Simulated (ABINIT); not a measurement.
# Beyond one shot: PbI2 (P-3m1), part 3 of 4

Aim: iterate the self-energy on PbI2 (P-3m1) and follow the gap from cycle to cycle.

ABINIT 10.8.3; PBE and many-body steps on it, plane waves. Known limits of the many-body steps: not at the basis limit; no spin-orbit coupling; coarse k mesh.

So far. Step 11 (Self-consistent COHSEX, cycle 3): Against the cycle before, the gap moves by +0.042 eV.

### 14. Self-consistent COHSEX, cycle 4

This step: self-consistent COHSEX on PBE, plane waves, norm-conserving pseudopotentials.

run.abi

```
acell 3*1.0 Angstrom
rprim 
  4.554999999978 0.000000000005 0.000000000000
  -2.277499999993 3.944745714217 0.000000000000
  0.000000000000 0.000000000000 6.977000000000
ntypat 2
znucl 82 53
natom 3
typat 1 2 2
xred 
  0.000000000000 0.000000000000 0.000000000000
  0.333333333333 0.666666666667 0.265000000000
  0.666666666667 0.333333333333 0.735000000000
pp_dirpath "pseudos"
pseudos "Pb.upf, I.upf"
ecut 34
ngkpt 3 3 2
nshiftk 1
shiftk 0 0 0
kptopt 1
chksymbreak 0
istwfk *1
occopt 1
irdwfk 1
optdriver 4
nband 130
gwcalctyp 27
ecutsigx 34
symsigma 0
nkptgw 6
kptgw 
  0.0000000000 0.0000000000 0.0000000000
  0.3333333333 0.0000000000 0.0000000000
  0.3333333333 0.3333333333 0.0000000000
  0.0000000000 0.0000000000 0.5000000000
  0.3333333333 0.0000000000 0.5000000000
  0.3333333333 0.3333333333 0.5000000000
bdgw 
  30 42
  30 42
  30 42
  30 42
  30 42
  30 42
ecuteps 4
irdscr 1
irdqps 1
rhoqpmix 0.3
indata_prefix "in"
outdata_prefix "out"
tmpdata_prefix "tmp"
```

Command:

```
OMP_NUM_THREADS=1 mpirun -n 4 abinit run.abi > log
```

Log:

```text
.Version 10.8.3 of ABINIT. v10.8.2 released Aug 2026.

 Symmetries : space group P-3 m 1 (#164); Bravais hP (primitive hexag.)
[... echo of the input left out ...]
== DATASET  1 ==================================================================
-   mpi_nproc: 4, omp_nthreads: 1 (-1 if OMP is not activated)

--- !DatasetInfo
iteration_state: {dtset: 1, }
dimensions: {natom: 3, nkpt: 6, mband: 130, nsppol: 1, nspinor: 1, nspden: 1, mpw: 8051, }
cutoff_energies: {ecut:  34.0, pawecutdg:  -1.0, }
[...]
.  kptgw no:  4; Maximum DeltaE = (   0.032   0.000) for band index:  9
.  kptgw no:  5; Maximum DeltaE = (   0.001   0.000) for band index:  1
.  kptgw no:  6; Maximum DeltaE = (   0.011  -0.000) for band index:  1

== END DATASET(S) ==============================================================
================================================================================

 -outvars: echo values of variables after computation  --------
           etotal      0.0000000000E+00
            nband         130
             nkpt           6
          spgroup         164
 [... the other variables as echoed above ...]

 Calculation completed.
```

It took 81 s on 4 MPI ranks of Intel Xeon Platinum 8259CL at 2.50GHz (Skylake/Cascade Lake), shared host; peak memory 1.9 GiB.

Numbers from this step:

```yaml
quasiparticle_gap_on_the_mesh: 4.005 eV
gap_of_the_density_functional_on_the_mesh: 2.234 eV
k_of_the_valence_top: 0, 0, 0.5
k_of_the_conduction_bottom: 0, 0, 0.5
least_direct_quasiparticle_gap_on_the_computed_points: 4.005 eV
```

Against the cycle before, the gap moves by −0.043 eV.

### 15. Screening, 3×3×2 mesh, 130 bands, screening to 108.8 eV

This step: RPA screening on PBE, plane waves, norm-conserving pseudopotentials.

run.abi

```
acell 3*1.0 Angstrom
rprim 
  4.554999999978 0.000000000005 0.000000000000
  -2.277499999993 3.944745714217 0.000000000000
  0.000000000000 0.000000000000 6.977000000000
ntypat 2
znucl 82 53
natom 3
typat 1 2 2
xred 
  0.000000000000 0.000000000000 0.000000000000
  0.333333333333 0.666666666667 0.265000000000
  0.666666666667 0.333333333333 0.735000000000
pp_dirpath "pseudos"
pseudos "Pb.upf, I.upf"
ecut 34
ngkpt 3 3 2
nshiftk 1
shiftk 0 0 0
kptopt 1
chksymbreak 0
istwfk *1
occopt 1
irdwfk 1
optdriver 3
nband 130
ecuteps 4
inclvkb 2
awtr 1
symchi 1
gwcalctyp 27
nfreqre 1
nfreqim 0
mbpt_sciss 1.902 eV
nqptdm 1
qptdm 
  0 0 0
indata_prefix "in"
outdata_prefix "out"
tmpdata_prefix "tmp"
```

Log:

```text
.Version 10.8.3 of ABINIT. v10.8.2 released Aug 2026.

 Symmetries : space group P-3 m 1 (#164); Bravais hP (primitive hexag.)
[... echo of the input left out ...]
== DATASET  1 ==================================================================
-   mpi_nproc: 4, omp_nthreads: 1 (-1 if OMP is not activated)

--- !DatasetInfo
iteration_state: {dtset: 1, }
dimensions: {natom: 3, nkpt: 6, mband: 130, nsppol: 1, nspinor: 1, nspden: 1, mpw: 8051, }
cutoff_energies: {ecut:  34.0, pawecutdg:  -1.0, }
[...]
[... chi0 elements left out ...]
 For q-point:  0.000010 0.000020 0.000030
  dielectric constant =   4.7038
  dielectric constant without local fields =   5.6382

  Average fulfillment of the sum rule on Im[epsilon] for q-point    1 :     56.18  [%]
[... wings left out ...]
== END DATASET(S) ==============================================================
================================================================================

 -outvars: echo values of variables after computation  --------
           etotal      0.0000000000E+00
            nband         130
             nkpt           6
          spgroup         164
 [... the other variables as echoed above ...]

 Calculation completed.
```

It took 44 s on 4 MPI ranks; peak memory 1.4 GiB.

Numbers from this step:

```
ε∞ with local fields, on this mesh, along the program's q direction : 4.704
the same without local fields                                       : 5.638
plasma frequency                                                    : 28.14 eV
plane waves in the screening matrix                                 : 311
```

This screening uses the functional's bands under a rigid shift, the mean opening of the cycle before.

### 16. Screening, 3×3×2 mesh, 130 bands, screening to 108.8 eV

This step: RPA screening on PBE from quasiparticle energies and orbitals, plane waves, norm-conserving pseudopotentials.

run.abi, as its differences from that of step 15:

```diff
@@ -33,6 +33,10 @@
 nfreqim 0
-mbpt_sciss 1.902 eV
-nqptdm 1
+irdqps 1
+nqptdm 5
 qptdm 
-  0 0 0
+  0.3333333333 0.0000000000 0.0000000000
+  0.3333333333 0.3333333333 0.0000000000
+  0.0000000000 0.0000000000 0.5000000000
+  0.3333333333 0.0000000000 0.5000000000
+  0.3333333333 0.3333333333 0.5000000000
 indata_prefix "in"
```

mrgscr.stdin

```
2
merged
q0_SCR
out_SCR
1
```

Command:

```
OMP_NUM_THREADS=1 mpirun -n 4 abinit run.abi > log; mrgscr < mrgscr.stdin
```

Log:

```text
.Version 10.8.3 of ABINIT. v10.8.2 released Aug 2026.

 Symmetries : space group P-3 m 1 (#164); Bravais hP (primitive hexag.)
[... echo of the input left out ...]
== DATASET  1 ==================================================================
-   mpi_nproc: 4, omp_nthreads: 1 (-1 if OMP is not activated)

--- !DatasetInfo
iteration_state: {dtset: 1, }
dimensions: {natom: 3, nkpt: 6, mband: 130, nsppol: 1, nspinor: 1, nspden: 1, mpw: 8051, }
cutoff_energies: {ecut:  34.0, pawecutdg:  -1.0, }
[...]
q-point number  1        q = ( 0.333333, 0.000000, 0.000000) [r.l.u.]
--------------------------------------------------------------------------------
[... chi0 elements left out ...]
  Average fulfillment of the sum rule on Im[epsilon] for q-point    2 :     61.97  [%]

--------------------------------------------------------------------------------
  q-point number  2        q = ( 0.333333, 0.333333, 0.000000) [r.l.u.]
--------------------------------------------------------------------------------
[... chi0 elements left out ...]
  Average fulfillment of the sum rule on Im[epsilon] for q-point    3 :     58.48  [%]

 [... 3 further q-points ...]
```

Run time: 49 s. Hardware: 4 MPI ranks; peak memory 1.3 GiB.

Numbers from this step:

| Item | Value |
| --- | --- |
| plasma frequency | 28.14 eV |
| plane waves in the screening matrix | 311 |

This screening reads the quasiparticle levels of the cycle before.

### 17. Self-consistent COHSEX, cycle 5

This step: self-consistent COHSEX on PBE, plane waves, norm-conserving pseudopotentials.

run.abi, as its differences from that of step 16:

```diff
@@ -24,14 +24,10 @@
 irdwfk 1
-optdriver 3
+optdriver 4
 nband 130
-ecuteps 4
-inclvkb 2
-awtr 1
-symchi 1
 gwcalctyp 27
-nfreqre 1
-nfreqim 0
-irdqps 1
-nqptdm 5
-qptdm 
+ecutsigx 34
+symsigma 0
+nkptgw 6
+kptgw 
+  0.0000000000 0.0000000000 0.0000000000
   0.3333333333 0.0000000000 0.0000000000
@@ -41,2 +37,13 @@
   0.3333333333 0.3333333333 0.5000000000
+bdgw 
+  30 42
+  30 42
+  30 42
+  30 42
+  30 42
+  30 42
+ecuteps 4
+irdscr 1
+irdqps 1
+rhoqpmix 0.3
 indata_prefix "in"
```

Command:

```
OMP_NUM_THREADS=1 mpirun -n 4 abinit run.abi > log
```

Log:

```text
.Version 10.8.3 of ABINIT. v10.8.2 released Aug 2026.

 Symmetries : space group P-3 m 1 (#164); Bravais hP (primitive hexag.)
[... echo of the input left out ...]
== DATASET  1 ==================================================================
-   mpi_nproc: 4, omp_nthreads: 1 (-1 if OMP is not activated)

--- !DatasetInfo
iteration_state: {dtset: 1, }
dimensions: {natom: 3, nkpt: 6, mband: 130, nsppol: 1, nspinor: 1, nspden: 1, mpw: 8051, }
cutoff_energies: {ecut:  34.0, pawecutdg:  -1.0, }
[...]
.  kptgw no:  4; Maximum DeltaE = (   0.025   0.000) for band index:  9
.  kptgw no:  5; Maximum DeltaE = (   0.011   0.000) for band index:  6
.  kptgw no:  6; Maximum DeltaE = (   0.025  -0.000) for band index:  5

== END DATASET(S) ==============================================================
================================================================================

 -outvars: echo values of variables after computation  --------
           etotal      0.0000000000E+00
            nband         130
             nkpt           6
          spgroup         164
 [... the other variables as echoed above ...]

 Calculation completed.
```

It took 79 s on 4 MPI ranks; peak memory 1.9 GiB; 5.3 min of CPU time.

This step gave:

```
quasiparticle gap on the mesh                         : 3.959 eV
gap of the density functional on the mesh             : 2.234 eV
k of the valence top                                  : 0, 0, 0.5
k of the conduction bottom                            : 0, 0, 0.5
least direct quasiparticle gap on the computed points : 3.959 eV
```

Against the cycle before, the gap moves by −0.046 eV.

### 18. Screening, 3×3×2 mesh, 130 bands, screening to 108.8 eV

This step: RPA screening on PBE, plane waves, norm-conserving pseudopotentials.

run.abi

```
acell 3*1.0 Angstrom
rprim 
  4.554999999978 0.000000000005 0.000000000000
  -2.277499999993 3.944745714217 0.000000000000
  0.000000000000 0.000000000000 6.977000000000
ntypat 2
znucl 82 53
natom 3
typat 1 2 2
xred 
  0.000000000000 0.000000000000 0.000000000000
  0.333333333333 0.666666666667 0.265000000000
  0.666666666667 0.333333333333 0.735000000000
pp_dirpath "pseudos"
pseudos "Pb.upf, I.upf"
ecut 34
ngkpt 3 3 2
nshiftk 1
shiftk 0 0 0
kptopt 1
chksymbreak 0
istwfk *1
occopt 1
irdwfk 1
optdriver 3
nband 130
ecuteps 4
inclvkb 2
awtr 1
symchi 1
gwcalctyp 27
nfreqre 1
nfreqim 0
mbpt_sciss 1.863 eV
nqptdm 1
qptdm 
  0 0 0
indata_prefix "in"
outdata_prefix "out"
tmpdata_prefix "tmp"
```

Log:

```text
.Version 10.8.3 of ABINIT. v10.8.2 released Aug 2026.

 Symmetries : space group P-3 m 1 (#164); Bravais hP (primitive hexag.)
[... echo of the input left out ...]
== DATASET  1 ==================================================================
-   mpi_nproc: 4, omp_nthreads: 1 (-1 if OMP is not activated)

--- !DatasetInfo
iteration_state: {dtset: 1, }
dimensions: {natom: 3, nkpt: 6, mband: 130, nsppol: 1, nspinor: 1, nspden: 1, mpw: 8051, }
cutoff_energies: {ecut:  34.0, pawecutdg:  -1.0, }
[...]
[... chi0 elements left out ...]
 For q-point:  0.000010 0.000020 0.000030
  dielectric constant =   4.7236
  dielectric constant without local fields =   5.6651

  Average fulfillment of the sum rule on Im[epsilon] for q-point    1 :     56.11  [%]
[... wings left out ...]
== END DATASET(S) ==============================================================
================================================================================

 -outvars: echo values of variables after computation  --------
           etotal      0.0000000000E+00
            nband         130
             nkpt           6
          spgroup         164
 [... the other variables as echoed above ...]

 Calculation completed.
```

It took 43 s on 4 MPI ranks; peak memory 1.4 GiB.

Numbers from this step:

```yaml
eps_infinity_with_local_fields_on_this_mesh_along_the_program_s_q_direction: 4.724
the_same_without_local_fields: 5.665
plasma_frequency: 28.14 eV
plane_waves_in_the_screening_matrix: 311
```

This screening uses the functional's bands under a rigid shift, the mean opening of the cycle before.

### 19. Screening, 3×3×2 mesh, 130 bands, screening to 108.8 eV

This step: RPA screening on PBE from quasiparticle energies and orbitals, plane waves, norm-conserving pseudopotentials.

run.abi, as its differences from that of step 18:

```diff
@@ -33,6 +33,10 @@
 nfreqim 0
-mbpt_sciss 1.863 eV
-nqptdm 1
+irdqps 1
+nqptdm 5
 qptdm 
-  0 0 0
+  0.3333333333 0.0000000000 0.0000000000
+  0.3333333333 0.3333333333 0.0000000000
+  0.0000000000 0.0000000000 0.5000000000
+  0.3333333333 0.0000000000 0.5000000000
+  0.3333333333 0.3333333333 0.5000000000
 indata_prefix "in"
```

mrgscr.stdin is that of step 16.

Command:

```
OMP_NUM_THREADS=1 mpirun -n 4 abinit run.abi > log; mrgscr < mrgscr.stdin
```

Log:

```text
.Version 10.8.3 of ABINIT. v10.8.2 released Aug 2026.

 Symmetries : space group P-3 m 1 (#164); Bravais hP (primitive hexag.)
[... echo of the input left out ...]
== DATASET  1 ==================================================================
-   mpi_nproc: 4, omp_nthreads: 1 (-1 if OMP is not activated)

--- !DatasetInfo
iteration_state: {dtset: 1, }
dimensions: {natom: 3, nkpt: 6, mband: 130, nsppol: 1, nspinor: 1, nspden: 1, mpw: 8051, }
cutoff_energies: {ecut:  34.0, pawecutdg:  -1.0, }
[...]
q-point number  1        q = ( 0.333333, 0.000000, 0.000000) [r.l.u.]
--------------------------------------------------------------------------------
[... chi0 elements left out ...]
  Average fulfillment of the sum rule on Im[epsilon] for q-point    2 :     61.97  [%]

--------------------------------------------------------------------------------
  q-point number  2        q = ( 0.333333, 0.333333, 0.000000) [r.l.u.]
--------------------------------------------------------------------------------
[... chi0 elements left out ...]
  Average fulfillment of the sum rule on Im[epsilon] for q-point    3 :     58.47  [%]

 [... 3 further q-points ...]
```

Elapsed: 50 s, on 4 MPI ranks; peak memory 1.3 GiB; 3.3 min of CPU time.

This step gave:

```yaml
plasma_frequency: 28.14 eV
plane_waves_in_the_screening_matrix: 311
```

This screening reads the quasiparticle levels of the cycle before.

### 20. Self-consistent COHSEX, cycle 6

This step: self-consistent COHSEX on PBE, plane waves, norm-conserving pseudopotentials.

run.abi, as its differences from that of step 19:

```diff
@@ -24,14 +24,10 @@
 irdwfk 1
-optdriver 3
+optdriver 4
 nband 130
-ecuteps 4
-inclvkb 2
-awtr 1
-symchi 1
 gwcalctyp 27
-nfreqre 1
-nfreqim 0
-irdqps 1
-nqptdm 5
-qptdm 
+ecutsigx 34
+symsigma 0
+nkptgw 6
+kptgw 
+  0.0000000000 0.0000000000 0.0000000000
   0.3333333333 0.0000000000 0.0000000000
@@ -41,2 +37,13 @@
   0.3333333333 0.3333333333 0.5000000000
+bdgw 
+  30 42
+  30 42
+  30 42
+  30 42
+  30 42
+  30 42
+ecuteps 4
+irdscr 1
+irdqps 1
+rhoqpmix 0.3
 indata_prefix "in"
```

Command:

```
OMP_NUM_THREADS=1 mpirun -n 4 abinit run.abi > log
```

Log:

```text
.Version 10.8.3 of ABINIT. v10.8.2 released Aug 2026.

 Symmetries : space group P-3 m 1 (#164); Bravais hP (primitive hexag.)
[... echo of the input left out ...]
== DATASET  1 ==================================================================
-   mpi_nproc: 4, omp_nthreads: 1 (-1 if OMP is not activated)

--- !DatasetInfo
iteration_state: {dtset: 1, }
dimensions: {natom: 3, nkpt: 6, mband: 130, nsppol: 1, nspinor: 1, nspden: 1, mpw: 8051, }
cutoff_energies: {ecut:  34.0, pawecutdg:  -1.0, }
[...]
.  kptgw no:  4; Maximum DeltaE = (   0.010   0.000) for band index:  7
.  kptgw no:  5; Maximum DeltaE = (   0.009  -0.000) for band index:  5
.  kptgw no:  6; Maximum DeltaE = (  -0.012   0.000) for band index: 11

== END DATASET(S) ==============================================================
================================================================================

 -outvars: echo values of variables after computation  --------
           etotal      0.0000000000E+00
            nband         130
             nkpt           6
          spgroup         164
 [... the other variables as echoed above ...]

 Calculation completed.
```

Elapsed: 80 s, on 4 MPI ranks; peak memory 1.9 GiB.

This step gave:

- quasiparticle gap on the mesh: 3.934 eV
- gap of the density functional on the mesh: 2.234 eV
- k of the valence top: 0, 0, 0.5
- k of the conduction bottom: 0, 0, 0.5
- least direct quasiparticle gap on the computed points: 3.934 eV

Against the cycle before, the gap moves by −0.025 eV.

### 21. Screening, 3×3×2 mesh, 130 bands, screening to 108.8 eV

This step: RPA screening on PBE, plane waves, norm-conserving pseudopotentials.

run.abi

```
acell 3*1.0 Angstrom
rprim 
  4.554999999978 0.000000000005 0.000000000000
  -2.277499999993 3.944745714217 0.000000000000
  0.000000000000 0.000000000000 6.977000000000
ntypat 2
znucl 82 53
natom 3
typat 1 2 2
xred 
  0.000000000000 0.000000000000 0.000000000000
  0.333333333333 0.666666666667 0.265000000000
  0.666666666667 0.333333333333 0.735000000000
pp_dirpath "pseudos"
pseudos "Pb.upf, I.upf"
ecut 34
ngkpt 3 3 2
nshiftk 1
shiftk 0 0 0
kptopt 1
chksymbreak 0
istwfk *1
occopt 1
irdwfk 1
optdriver 3
nband 130
ecuteps 4
inclvkb 2
awtr 1
symchi 1
gwcalctyp 27
nfreqre 1
nfreqim 0
mbpt_sciss 1.845 eV
nqptdm 1
qptdm 
  0 0 0
indata_prefix "in"
outdata_prefix "out"
tmpdata_prefix "tmp"
```

Log:

```text
.Version 10.8.3 of ABINIT. v10.8.2 released Aug 2026.

 Symmetries : space group P-3 m 1 (#164); Bravais hP (primitive hexag.)
[... echo of the input left out ...]
== DATASET  1 ==================================================================
-   mpi_nproc: 4, omp_nthreads: 1 (-1 if OMP is not activated)

--- !DatasetInfo
iteration_state: {dtset: 1, }
dimensions: {natom: 3, nkpt: 6, mband: 130, nsppol: 1, nspinor: 1, nspden: 1, mpw: 8051, }
cutoff_energies: {ecut:  34.0, pawecutdg:  -1.0, }
[...]
[... chi0 elements left out ...]
 For q-point:  0.000010 0.000020 0.000030
  dielectric constant =   4.7329
  dielectric constant without local fields =   5.6777

  Average fulfillment of the sum rule on Im[epsilon] for q-point    1 :     56.08  [%]
[... wings left out ...]
== END DATASET(S) ==============================================================
================================================================================

 -outvars: echo values of variables after computation  --------
           etotal      0.0000000000E+00
            nband         130
             nkpt           6
          spgroup         164
 [... the other variables as echoed above ...]

 Calculation completed.
```

Run time: 45 s. Hardware: 4 MPI ranks; peak memory 1.4 GiB; 3 min of CPU time.

This step gave:

- ε∞ with local fields, on this mesh, along the program's q direction: 4.733
- the same without local fields: 5.678
- plasma frequency: 28.14 eV
- plane waves in the screening matrix: 311

This screening uses the functional's bands under a rigid shift, the mean opening of the cycle before.

(Continued in part 4 of 4.)

[Paths, hosts, dates, memory and timing lines, banners, echoed tables and standing remarks are left out of the program output.]

[Logs are printed without paths, hosts, clocks, repeated set-up lines and the standing remarks that a program may print on its own settings, such as how far it seeks lower states.]

[Runs of the session that timed out or met a known fault of the program may be left out.]

[Hosts, paths, dates, database ids (printed as entryN), source tags and the programs' standing remarks are cut or masked in the printed files.]

[G0W0 gaps are taken among the corrected bands and points alone; a level outside them can change the order at an edge.]

[Where the unnamed code stands beside ABINIT at settings called matched, ABINIT's density can come from a denser mesh and the files from another edition; pairs whose starting gaps differed by over 0.03 eV were left out, so agreement reads better than it is.]
